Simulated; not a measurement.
## MgF2 (P4_2/mnm): V_F, q = 0

Wanted: the geometry of V_F at charge 0 in MgF2 (P4_2/mnm), and the states that it brings. We take a cell of 72 host atoms with 1 F taken out.

Method: plane-wave PAW DFT, PBEsol; relaxation and single points of a defect supercell.

## Step 1: Starting point

The cell holds 71 atoms: 24 Mg and 47 F. Its edges and angles: a = 9.000 Å, b = 9.000 Å, c = 8.915 Å, α = 90.0°, β = 90.0°, γ = 90.0°. It derives from MgF2 (space group P4_2/mnm). Nearest the centre at fractional (0.402, 0.598, 0.500): Mg25 at 1.93 Å, Mg67 at 1.94 Å, Mg61 at 1.94 Å, F47 at 2.50 Å, F70 at 2.74 Å, F64 at 2.74 Å, F9 at 2.74 Å, F15 at 2.74 Å.

Screening for the image-charge correction: ε∞ = (2.03, 2.03, 2.06), ε0 = (5.73, 5.73, 4.84), from a response run on this crystal (DFPT, PBEsol) at that run's own cell.

The relaxed host is scaled by −3.0 % along all axes; the dielectric constants are those of the unstrained host.

The cell's shortest repeat is 8.9 Å.

Spin is on, and the cell's moment is fixed at 1 μB.

## Step 2: Geometry, PBEsol

Random displacements of about 0.05 Å break the site symmetry at the start, so that the relaxation can reach a distorted minimum if there is one. Forces are taken at one point at (¼, ¼, ¼). The electron count is odd, so at least one spin is unpaired; this run locks the moment at 1 μB.

Input file q0_M1.relax/input.yaml:

```yaml
crystal:
  lattice:
    - [9.00037511, 0.0, 0.0]
    - [0.0, 9.00037511, 0.0]
    - [0.0, 0.0, 8.91519584]
  atoms:
    - { symbol: Mg, position: [0.25, 0.25, 0.16666667] }
    - { symbol: Mg, position: [0.0, 0.0, 0.0] }
    - { symbol: F, position: [0.34826869, 0.34826869, 0.0] }
    - { symbol: F, position: [0.40173131, 0.09826869, 0.16666667] }
    - { symbol: F, position: [0.15173131, 0.15173131, 0.0] }
    - { symbol: F, position: [0.09826869, 0.40173131, 0.16666667] }
    - { symbol: Mg, position: [0.25, 0.25, 0.5] }
    - { symbol: Mg, position: [0.0, 0.0, 0.33333333] }
    - { symbol: F, position: [0.34826869, 0.34826869, 0.33333333] }
    - { symbol: F, position: [0.40173131, 0.09826869, 0.5] }
    - { symbol: F, position: [0.15173131, 0.15173131, 0.33333333] }
    - { symbol: F, position: [0.09826869, 0.40173131, 0.5] }
    - { symbol: Mg, position: [0.25, 0.25, 0.83333333] }
    - { symbol: Mg, position: [0.0, 0.0, 0.66666667] }
    - { symbol: F, position: [0.34826869, 0.34826869, 0.66666667] }
    - { symbol: F, position: [0.40173131, 0.09826869, 0.83333333] }
    - { symbol: F, position: [0.15173131, 0.15173131, 0.66666667] }
    - { symbol: F, position: [0.09826869, 0.40173131, 0.83333333] }
    - { symbol: Mg, position: [0.25, 0.75, 0.16666667] }
    - { symbol: Mg, position: [0.0, 0.5, 0.0] }
    - { symbol: F, position: [0.34826869, 0.84826869, 0.0] }
    - { symbol: F, position: [0.40173131, 0.59826869, 0.16666667] }
    - { symbol: F, position: [0.15173131, 0.65173131, 0.0] }
    - { symbol: F, position: [0.09826869, 0.90173131, 0.16666667] }
    - { symbol: Mg, position: [0.25, 0.75, 0.5] }
    - { symbol: Mg, position: [0.0, 0.5, 0.33333333] }
    - { symbol: F, position: [0.34826869, 0.84826869, 0.33333333] }
    - { symbol: F, position: [0.15173131, 0.65173131, 0.33333333] }
    - { symbol: F, position: [0.09826869, 0.90173131, 0.5] }
    - { symbol: Mg, position: [0.25, 0.75, 0.83333333] }
    - { symbol: Mg, position: [0.0, 0.5, 0.66666667] }
    - { symbol: F, position: [0.34826869, 0.84826869, 0.66666667] }
    - { symbol: F, position: [0.40173131, 0.59826869, 0.83333333] }
    - { symbol: F, position: [0.15173131, 0.65173131, 0.66666667] }
    - { symbol: F, position: [0.09826869, 0.90173131, 0.83333333] }
    - { symbol: Mg, position: [0.75, 0.25, 0.16666667] }
    - { symbol: Mg, position: [0.5, 0.0, 0.0] }
    - { symbol: F, position: [0.84826869, 0.34826869, 0.0] }
    - { symbol: F, position: [0.90173131, 0.09826869, 0.16666667] }
    - { symbol: F, position: [0.65173131, 0.15173131, 0.0] }
    - { symbol: F, position: [0.59826869, 0.40173131, 0.16666667] }
    - { symbol: Mg, position: [0.75, 0.25, 0.5] }
    - { symbol: Mg, position: [0.5, 0.0, 0.33333333] }
    - { symbol: F, position: [0.84826869, 0.34826869, 0.33333333] }
    - { symbol: F, position: [0.90173131, 0.09826869, 0.5] }
    - { symbol: F, position: [0.65173131, 0.15173131, 0.33333333] }
    - { symbol: F, position: [0.59826869, 0.40173131, 0.5] }
    - { symbol: Mg, position: [0.75, 0.25, 0.83333333] }
    - { symbol: Mg, position: [0.5, 0.0, 0.66666667] }
    - { symbol: F, position: [0.84826869, 0.34826869, 0.66666667] }
    - { symbol: F, position: [0.90173131, 0.09826869, 0.83333333] }
    - { symbol: F, position: [0.65173131, 0.15173131, 0.66666667] }
    - { symbol: F, position: [0.59826869, 0.40173131, 0.83333333] }
    - { symbol: Mg, position: [0.75, 0.75, 0.16666667] }
    - { symbol: Mg, position: [0.5, 0.5, 0.0] }
    - { symbol: F, position: [0.84826869, 0.84826869, 0.0] }
    - { symbol: F, position: [0.90173131, 0.59826869, 0.16666667] }
    - { symbol: F, position: [0.65173131, 0.65173131, 0.0] }
    - { symbol: F, position: [0.59826869, 0.90173131, 0.16666667] }
    - { symbol: Mg, position: [0.75, 0.75, 0.5] }
    - { symbol: Mg, position: [0.5, 0.5, 0.33333333] }
    - { symbol: F, position: [0.84826869, 0.84826869, 0.33333333] }
    - { symbol: F, position: [0.90173131, 0.59826869, 0.5] }
    - { symbol: F, position: [0.65173131, 0.65173131, 0.33333333] }
    - { symbol: F, position: [0.59826869, 0.90173131, 0.5] }
    - { symbol: Mg, position: [0.75, 0.75, 0.83333333] }
    - { symbol: Mg, position: [0.5, 0.5, 0.66666667] }
    - { symbol: F, position: [0.84826869, 0.84826869, 0.66666667] }
    - { symbol: F, position: [0.90173131, 0.59826869, 0.83333333] }
    - { symbol: F, position: [0.65173131, 0.65173131, 0.66666667] }
    - { symbol: F, position: [0.59826869, 0.90173131, 0.83333333] }
  host:
    repeats: [2, 2, 3]
    atoms:
      - { symbol: Mg, position: [0.5, 0.5, 0.5] }
      - { symbol: Mg, position: [0.0, 0.0, 0.0] }
      - { symbol: F, position: [0.69653738, 0.69653738, 0.0] }
      - { symbol: F, position: [0.80346262, 0.19653738, 0.5] }
      - { symbol: F, position: [0.30346262, 0.30346262, 0.0] }
      - { symbol: F, position: [0.19653738, 0.80346262, 0.5] }
basis:
  ecutwfc: 420
  xc_grid: 2
hamiltonian:
  xc: pbesol
  pseudopotentials: { kind: paw, paw: { folder: soft_1 }, xc_functional: pbe }
kpoints:
  mp_grid: { grid: [1, 1, 1], shift: [0.25, 0.25, 0.25] }
magnetization:
  spin_polarized: true
  initial_magnetization: 1
  spin_locking: { lock_magnetization: hard }
scf:
  occupations: { method: fixed }
  max_iter: 60
output:
  forces: true
  charged_corrections:
    epsilon: [2.03, 2.03, 2.06]
    static_epsilon: [5.73, 5.73, 4.84]
    defect_position: [0.401731, 0.598269, 0.5]
relax:
  f_tol: 0.02
  max_steps: 80
  random_displacement: { amplitude: 0.05, seed: 8712 }
checkpoint:
  write: "../q0_M1.relax.run"
  compress: false
  write_wavefunctions: true
  write_every: 100000
```

The run is started by

```console
dft run input.yaml --threads 4 --pin off --max-ram 7536MiB --backend cpu --events-out ev --progress --plain --runs-dir out
```

Numbers of over 12 decimals in the logs are rounded to 6 here.

Log:

```text
[... repeated set-up lines and file paths are left out, and long positions are rounded to six places ...]
Engine: dft, aarch64-unknown-linux-gnu
Pseudopotentials: kind: paw
Pseudopotential: Mg, paw, valence charge 10, recommended cutoff 420 eV (normal), soft_1/Mg.paw
Pseudopotential: F, paw, valence charge 7, recommended cutoff 420 eV (normal), soft_1/F.paw
Functional definition: PBEsol
  exchange = pbesol_x
  correlation = pbesol_c
Crystal: 71 atoms, lattice volume = 722.191 Å³
Basis set: ecut = 420 eV, 14081 PW (Γ), exchange–correlation on 128×128×120 points (8 copies of the dense FFT grid, shifted against one another)
Bands: 356, of which v1, the nominal top of the filled ones, is band 285 counted from 1 (284 counted from 0)
Symmetry: 1 space group operations
k-points: 1
Non-local potential: Mg, projectors of the file, l = 0: 3, l = 1: 2, l = 2: 1
Non-local potential: F, projectors of the file, l = 0: 2, l = 1: 2, l = 2: 1
PAW form: soft (Blöchl's): semilocal exchange-correlation on the pseudo side does not see the compensation charge
PAW frozen core: Mg, regenerated for the run's functional, and the local potential with it (the file was generated under x = pbe(κ = 0.804, μ = 0.219515), c = pbe(β = 0.066725))
PAW frozen core: F, regenerated for the run's functional, and the local potential with it (the file was generated under x = pbe(κ = 0.804, μ = 0.219515), c = pbe(β = 0.066725))
PAW one-centre angular grid: Mg, 110 points (default); XC on 64 Gauss nodes
PAW one-centre angular grid: F, 110 points (default); XC on 64 Gauss nodes
Initial density: superposition of atomic densities (chi_scale 0.1, normalization cell, long waves kept (reshape's long-wave potential 0.37 eV rms))
Starting moments: Σ|m| = 1 μB on 71 of 71 sites
Initial wavefunctions: pseudopotential atomic-orbital guess
Functional: x = pbesol(κ = 0.804, μ = 0.123457), c = pbesol(β = 0.046)
SCF iter   1: F=—  HF=-83648.066334 eV  |F-HF|=—  |Δ(HF+E_count)|=         —  Δρ=5.94e-2 (↑5.82e-2 ↓5.94e-2)  dr2=6.91e1  dr2_m=1.05e-1  M=1.000 μB ∫|m|=1.054 μB  β_m=0.30  ethr=3.10e-3  ⟨swp⟩=4.0  Hψ=2116  notcnv=0  defer=136
preconditioner: auto → Resta (q_TF=auto, 2.622 Å⁻¹)  ε∞=3.0  [insulator: Δε(μ)=3.210 eV  Ē_g=19.158 eV  n_scr=234 (ndim 8)  ℏωp=26.8 eV  f_vac=0.001  ε∞_Penn≈3.0]
spin=Collinear: Resta preconditioning applied to the charge; magnetization (m = ρ↑ − ρ↓) channel mixes plain (no charge-response kernel on spin).
SCF iter   2: F=—  HF=-83632.172140 eV  |F-HF|=—  |Δ(HF+E_count)|=    1.59e1  Δρ=3.59e-2 (↑3.48e-2 ↓3.59e-2)  dr2=2.91e1  dr2_m=5.63e-2  M=1.000 μB ∫|m|=1.044 μB  β_m=0.52  ethr=3.10e-3  ⟨swp⟩=2.0  Hψ=1292  notcnv=0  defer=132
SCF iter   3: F=—  HF=-83623.932979 eV  |F-HF|=—  |Δ(HF+E_count)|=    8.24e0  Δρ=9.42e-3 (↑9.19e-3 ↓9.42e-3)  dr2=3.08e0  dr2_m=3.63e-3  M=1.000 μB ∫|m|=1.050 μB  β_m=0.63  ethr=3.10e-3  ⟨swp⟩=3.0  Hψ=1230  notcnv=0  defer=138
SCF iter   4: F=—  HF=-83623.201065 eV  |F-HF|=—  |Δ(HF+E_count)|=   7.32e-1  Δρ=2.38e-3 (↑2.24e-3 ↓2.38e-3)  dr2=1.66e-1  dr2_m=2.59e-4  M=1.000 μB ∫|m|=1.026 μB  β_m=0.72  ethr=5.42e-4  ⟨swp⟩=3.0  Hψ=1188  notcnv=0  defer=135
SCF iter   5: F=—  HF=-83623.210853 eV  |F-HF|=—  |Δ(HF+E_count)|=   9.79e-3  Δρ=7.52e-4 (↑7.52e-4 ↓7.19e-4)  dr2=1.08e-2  dr2_m=6.33e-5  M=1.000 μB ∫|m|=1.015 μB  β_m=0.86  ethr=2.93e-5  ⟨swp⟩=4.0  Hψ=1163  notcnv=0  defer=139
SCF iter   6: F=—  HF=-83623.219242 eV  |F-HF|=—  |Δ(HF+E_count)|=   8.39e-3  Δρ=5.41e-4 (↑5.41e-4 ↓5.39e-4)  dr2=4.45e-3  dr2_m=7.03e-7  M=1.000 μB ∫|m|=1.015 μB  β_m=0.72  ethr=1.91e-6  ⟨swp⟩=3.0  Hψ=1026  notcnv=0  defer=139
SCF iter   7: F=—  HF=-83623.219633 eV  |F-HF|=—  |Δ(HF+E_count)|=   3.91e-4  Δρ=6.52e-5 (↑6.45e-5 ↓6.52e-5)  dr2=8.71e-5  dr2_m=5.72e-7  M=1.000 μB ∫|m|=1.015 μB  β_m=0.86  ethr=7.82e-7  ⟨swp⟩=2.0  Hψ=1034  notcnv=0  defer=139
SCF iter   8: F=—  HF=-83623.219789 eV  |F-HF|=—  |Δ(HF+E_count)|=   1.56e-4  Δρ=2.44e-5 (↑2.02e-5 ↓2.44e-5)  dr2=7.60e-6  dr2_m=1.20e-7  M=1.000 μB ∫|m|=1.015 μB  β_m=0.87  ethr=1.76e-9  ⟨swp⟩=4.0  Hψ=2174  notcnv=0
SCF iter   9: F=-83623.219793 eV  HF=-83623.219794 eV  |F-HF|=1.18e-6  |Δ(HF+E_count)|=   5.60e-6  Δρ=1.16e-5 (↑1.11e-5 ↓1.16e-5)  dr2=1.93e-6  dr2_m=1.74e-8  M=1.000 μB ∫|m|=1.015 μB  ethr=1.34e-9  ⟨swp⟩=3.0  Hψ=1811  notcnv=0
SCF 1 converged in 9 iterations: F = -83623.219793 eV  dr2 = 1.93e-6
  greatest PAW one-centre occupation: 1.000 electrons in one spin orbital (limit 2), on the Mg atom at site 29 (counted from 0), in its partial waves of l = 0
relax step   1: F+E_penalty+E_count = -83623.21979293 eV  Δ(F+E_penalty+E_count) = +0.000e0 eV  max|allowed force component| = 1.106e0 eV/Å  Δτ_max = 0.0000 Å  (9 SCF iters, dr2 threshold 1.00e-5 eV, accepted)
[... the SCF cycles and remarks between the steps are left out from here to the last step ...]
relax step   2: F+E_penalty+E_count = -83623.70177958 eV  Δ(F+E_penalty+E_count) = -4.820e-1 eV  max|allowed force component| = 8.156e-1 eV/Å  Δτ_max = 0.0338 Å  (4 SCF iters, dr2 threshold 7.65e-5 eV, accepted)
relax step   3: F+E_penalty+E_count = -83624.18159971 eV  Δ(F+E_penalty+E_count) = -4.798e-1 eV  max|allowed force component| = 2.828e-2 eV/Å  Δτ_max = 0.0612 Å  (6 SCF iters, dr2 threshold 4.16e-5 eV, accepted)
relax step   4: F+E_penalty+E_count = -83624.18160052 eV  Δ(F+E_penalty+E_count) = -8.105e-7 eV  max|allowed force component| = 2.808e-2 eV/Å  Δτ_max = 0.0000 Å  (4 SCF iters, accepted)
relax step   5: F+E_penalty+E_count = -83624.18353074 eV  Δ(F+E_penalty+E_count) = -1.930e-3 eV  max|allowed force component| = 1.100e-2 eV/Å  Δτ_max = 0.0253 Å  (6 SCF iters, accepted)
relax step   6: F+E_penalty+E_count = -83624.08861739 eV  Δ(F+E_penalty+E_count) = +9.491e-2 eV  max|allowed force component| = 2.839e-1 eV/Å  Δτ_max = 0.1960 Å  (8 SCF iters, rejected (line search))
relax step   7: F+E_penalty+E_count = -83624.18470502 eV  Δ(F+E_penalty+E_count) = -1.174e-3 eV  max|allowed force component| = 1.661e-2 eV/Å  Δτ_max = 0.0136 Å  (8 SCF iters, accepted)
relax step   8: F+E_penalty+E_count = -83624.18606144 eV  Δ(F+E_penalty+E_count) = -1.356e-3 eV  max|allowed force component| = 2.694e-2 eV/Å  Δτ_max = 0.0139 Å  (6 SCF iters, accepted)
relax step   9: F+E_penalty+E_count = -83624.18765221 eV  Δ(F+E_penalty+E_count) = -1.591e-3 eV  max|allowed force component| = 3.278e-2 eV/Å  Δτ_max = 0.0138 Å  (5 SCF iters, dr2 threshold 7.26e-7 eV, accepted)
relax step  10: F+E_penalty+E_count = -83623.94783300 eV  Δ(F+E_penalty+E_count) = +2.398e-1 eV  max|allowed force component| = 1.586e-1 eV/Å  Δτ_max = 0.1964 Å  (7 SCF iters, dr2 threshold 1.07e-6 eV, rejected (line search))
relax step  11: F+E_penalty+E_count = -83624.19120605 eV  Δ(F+E_penalty+E_count) = -3.554e-3 eV  max|allowed force component| = 3.348e-3 eV/Å  Δτ_max = 0.0273 Å  (8 SCF iters, accepted)
relax step  12: F+E_penalty+E_count = -83624.19128650 eV  Δ(F+E_penalty+E_count) = -8.045e-5 eV  max|allowed force component| = 2.175e-2 eV/Å  Δτ_max = 0.0362 Å  (7 SCF iters, accepted)
relax step  13: F+E_penalty+E_count = -83624.19151717 eV  Δ(F+E_penalty+E_count) = -2.307e-4 eV  max|allowed force component| = 2.988e-2 eV/Å  Δτ_max = 0.0162 Å  (6 SCF iters, accepted)
relax step  14: F+E_penalty+E_count = -83624.19227278 eV  Δ(F+E_penalty+E_count) = -7.556e-4 eV  max|allowed force component| = 2.059e-3 eV/Å  Δτ_max = 0.0035 Å  (4 SCF iters, dr2 threshold 8.93e-7 eV, accepted)
iter 1 solved again at ethr=8.71e-11 eV; its pass at ethr=3.10e-3 eV (dr2=4.96e-7 eV) is discarded
SCF iter   1: F=—  HF=-83624.192273 eV  |F-HF|=—  |Δ(HF+E_count)|=         —  Δρ=6.34e-6 (↑6.17e-6 ↓6.34e-6)  dr2=4.95e-7  dr2_m=3.03e-9  M=1.000 μB ∫|m|=1.015 μB  β_m=0.30  ethr=8.71e-11  ⟨swp⟩=1.0  Hψ=1730  notcnv=0  defer=128
SCF iter   2: F=—  HF=-83624.192273 eV  |F-HF|=—  |Δ(HF+E_count)|=   1.19e-7  Δρ=4.46e-6 (↑4.32e-6 ↓4.46e-6)  dr2=2.64e-7  dr2_m=1.68e-9  M=1.000 μB ∫|m|=1.015 μB  β_m=0.65  ethr=8.70e-11  ⟨swp⟩=1.5  Hψ=585  notcnv=0  defer=128
SCF iter   3: F=-83624.192273 eV  HF=-83624.192273 eV  |F-HF|=4.63e-9  |Δ(HF+E_count)|=   1.66e-7  Δρ=1.11e-6 (↑1.11e-6 ↓1.11e-6)  dr2=2.11e-8  dr2_m=3.79e-11  M=1.000 μB ∫|m|=1.015 μB  ethr=1.76e-11  ⟨swp⟩=2.0  Hψ=2199  notcnv=0
SCF 15 converged in 3 iterations: F = -83624.192273 eV  dr2 = 2.11e-8
relax step  15: F+E_penalty+E_count = -83624.19227287 eV  Δ(F+E_penalty+E_count) = -8.475e-8 eV  max|allowed force component| = 2.019e-3 eV/Å  Δτ_max = 0.0000 Å  (3 SCF iters, accepted)
NSCF: frozen V_eff on 1 k-points
the band table was solved once a step of the walk had ended and its energy, with any forces and stress, was formed, with the checks that follow a solve (2961 applications of the Hamiltonian). They found nothing against the state; [...]
SCF converged after 3 iterations
Magnetization: 1.0000 μB (285.0000 up, 284.0000 down)
Absolute magnetization: 1.0107 μB (∫|ρ↑−ρ↓|, with the PAW one-centre terms)
Spin contamination: 0.0009 ħ² per cell (⟨S²⟩ above its minimum at these occupations)
Per-site moments (μB) at R_I (Å): [(0.000267565, 0.794081), (2.45455770472578e-5, 0.793102), (0.00024938, 0.794977), [... 68 left out ...]
Free energy (F): -83624.192273 eV
Harris-Foulkes:  -83624.192273 eV  (|F-HF|=4.63e-9)
Internal energy: -83624.192273 eV  (E = F + TS)
E sigma→0 (E₀):  -83624.192273 eV
Fermi energy:    8.134320 (↑ 8.134320, ↓ 2.887247) eV
--- Per-component energies (eV) ---
  E_band       = -9384.196937
  E_kinetic    = 11108.086122
  E_local      = -64255.281739  (includes V_loc(G=0)·N_el)
  E_nonlocal   = 8809.327677
  E_hartree    = 22433.592425
  E_xc         = -4249.490435
  E_vxc        = -5490.364217  (∫ρ·V_xc dr)
  E_paw        = -16273.286951  (= ΣΔE_a)
  E_vpaw       = -4423.172224  (= ΣTr[D̂ρ^β])
  E_aug_tail   = 0.023270  (compensation charges beyond the density's cutoff)
  E_ewald      = -41200.570145
  E_core_change = 3.407501  (= ΣΔE_core)
  E_smearing   = -0.000000  (= −TS)
  E_closure    = -0.000000  (closes the sum)
  Σ components = -83624.192273   (vs F -83624.192273, Δ=0.00e0)
--- Forces (eV/Å), atoms counted from 1 ---
  atom   1  Mg    -0.00033231     0.00025369    -0.00036011
  atom   2  Mg    -0.00087891    -0.00024061     0.00040839
  [... 6 atoms left out ...]
  atom   9  F      0.00044358    -0.00019680     0.00015934
  [... 5 atoms left out ...]
  atom  15  F      0.00011706    -0.00042291     0.00018328
  [... 9 atoms left out ...]
  atom  25  Mg    -0.00200268     0.00095107    -0.00081086
  [... 2 atoms left out ...]
  atom  28  F      0.00123639     0.00098900     0.00131590
  [... 3 atoms left out ...]
  atom  32  F     -0.00062970    -0.00060080    -0.00104909
  [... 1 atom left out ...]
  atom  34  F      0.00134302     0.00144728    -0.00097889
  [... 12 atoms left out ...]
  atom  47  F     -0.00029931    -0.00028231     0.00019058
  [... 13 atoms left out ...]
  atom  61  Mg     0.00090950    -0.00075086    -0.00041786
  [... 5 atoms left out ...]
  atom  67  Mg     0.00201942    -0.00132966     0.00038785
  [... 2 atoms left out ...]
  atom  70  F     -0.00009160     0.00070494    -0.00021618
  [... 1 atom left out ...]
  max |Σ_I F_I| component: 9.17e-5 eV/Å
--- Band table (eV) ---
  k-point 0 ↑: bands = ["-67.2519", "-67.1866", "-67.1849", "-67.0875", [... 348 left out ...] "19.3513", "19.3794", "19.4308", "19.4470"]
  k-point 0 ↓: bands = ["-67.2275", "-67.1637", "-67.1620", "-67.0868", [... 348 left out ...] "19.3782", "19.4016", "19.4464", "19.4680"]
--- Relaxed structure (15 steps of the walk, 13 accepted, 0 SCFs on fresh bases) ---
  F+E_penalty+E_count = -83624.19227287 eV   max|allowed force component| = 2.019e-3 eV/Å
  atoms:
    - { symbol: Mg, position: [0.249703, 0.250343, 0.166190] }
    - { symbol: Mg, position: [-0.000224, 0.000660, -0.000321] }
    [... 6 atoms left out ...]
    - { symbol: F, position: [0.339490, 0.358568, 0.332923] }
    [... 5 atoms left out ...]
    - { symbol: F, position: [0.339496, 0.358584, 0.666428] }
    [... 9 atoms left out ...]
    - { symbol: Mg, position: [0.257861, 0.743939, 0.499680] }
    [... 2 atoms left out ...]
    - { symbol: F, position: [0.162291, 0.640554, 0.333089] }
    [... 3 atoms left out ...]
    - { symbol: F, position: [0.343836, 0.855109, 0.666353] }
    [... 1 atom left out ...]
    - { symbol: F, position: [0.162335, 0.640499, 0.666258] }
    [... 12 atoms left out ...]
    - { symbol: F, position: [0.588669, 0.396705, 0.499681] }
    [... 13 atoms left out ...]
    - { symbol: Mg, position: [0.496260, 0.504040, 0.334089] }
    [... 5 atoms left out ...]
    - { symbol: Mg, position: [0.496249, 0.504069, 0.665255] }
    [... 2 atoms left out ...]
    - { symbol: F, position: [0.657110, 0.645071, 0.665873] }
    [... 1 atom left out ...]
```

It took 5.1 min on 4 threads of Arm Neoverse V1, shared host; peak memory 2.9 GiB.

Step by step:

```csv
step,energy less that of the first step (eV),largest force component (eV/Å)
1,0.0000,1.1062
2,-0.4820,0.8156
3,-0.9618,0.0283
4,-0.9618,0.0281
5,-0.9637,0.0110
6,-0.8688,0.2839
7,-0.9649,0.0166
8,-0.9663,0.0269
9,-0.9679,0.0328
10,-0.7280,0.1586
11,-0.9714,0.0033
12,-0.9715,0.0218
13,-0.9717,0.0299
14,-0.9725,0.0021
15,-0.9725,0.0020
```

Relaxation steps 6, 10 were tried and not accepted.

The atoms that moved most (Å, from the sites as typed, ahead of the random displacement, the mean shift of all atoms taken out):

```csv
atom,dx,dy,dz,length
F34,0.094,-0.104,-0.001,0.140
F28,0.093,-0.103,0.001,0.139
F12,-0.080,-0.094,0.000,0.124
F15,-0.081,0.090,0.001,0.121
F9,-0.081,0.090,-0.001,0.121
F38,-0.079,0.089,0.000,0.119
F58,0.077,-0.085,0.000,0.115
F18,-0.076,-0.085,0.005,0.114
```

The largest force component ends at 0.0020 eV/Å, within the tolerance of 0.02 eV/Å. The energy fell by 0.97 eV, counted from the randomly displaced start.

The atoms nearest to the centre after the run:

```csv
atom,distance (Å)
Mg25,1.843
Mg67,1.901
Mg61,1.906
F47,2.474
F34,2.643
F28,2.646
F15,2.677
F9,2.681
```

(Part 1 of 2 ends here.)

[Logs are printed without paths, hosts, clocks, repeated set-up lines and the standing remarks that a program may print on its own settings, such as how far it seeks lower states.]

[Hosts, paths, dates, database ids (printed as entryN), source tags and the programs' standing remarks are cut or masked in the printed files.]

[A defect's name tells the site on which it was built; relaxed atoms can leave that site.]

[For some hosts the program warned that the k-mesh of the response run may be too coarse for force constants and the static dielectric constant; such warnings are not shown here.]
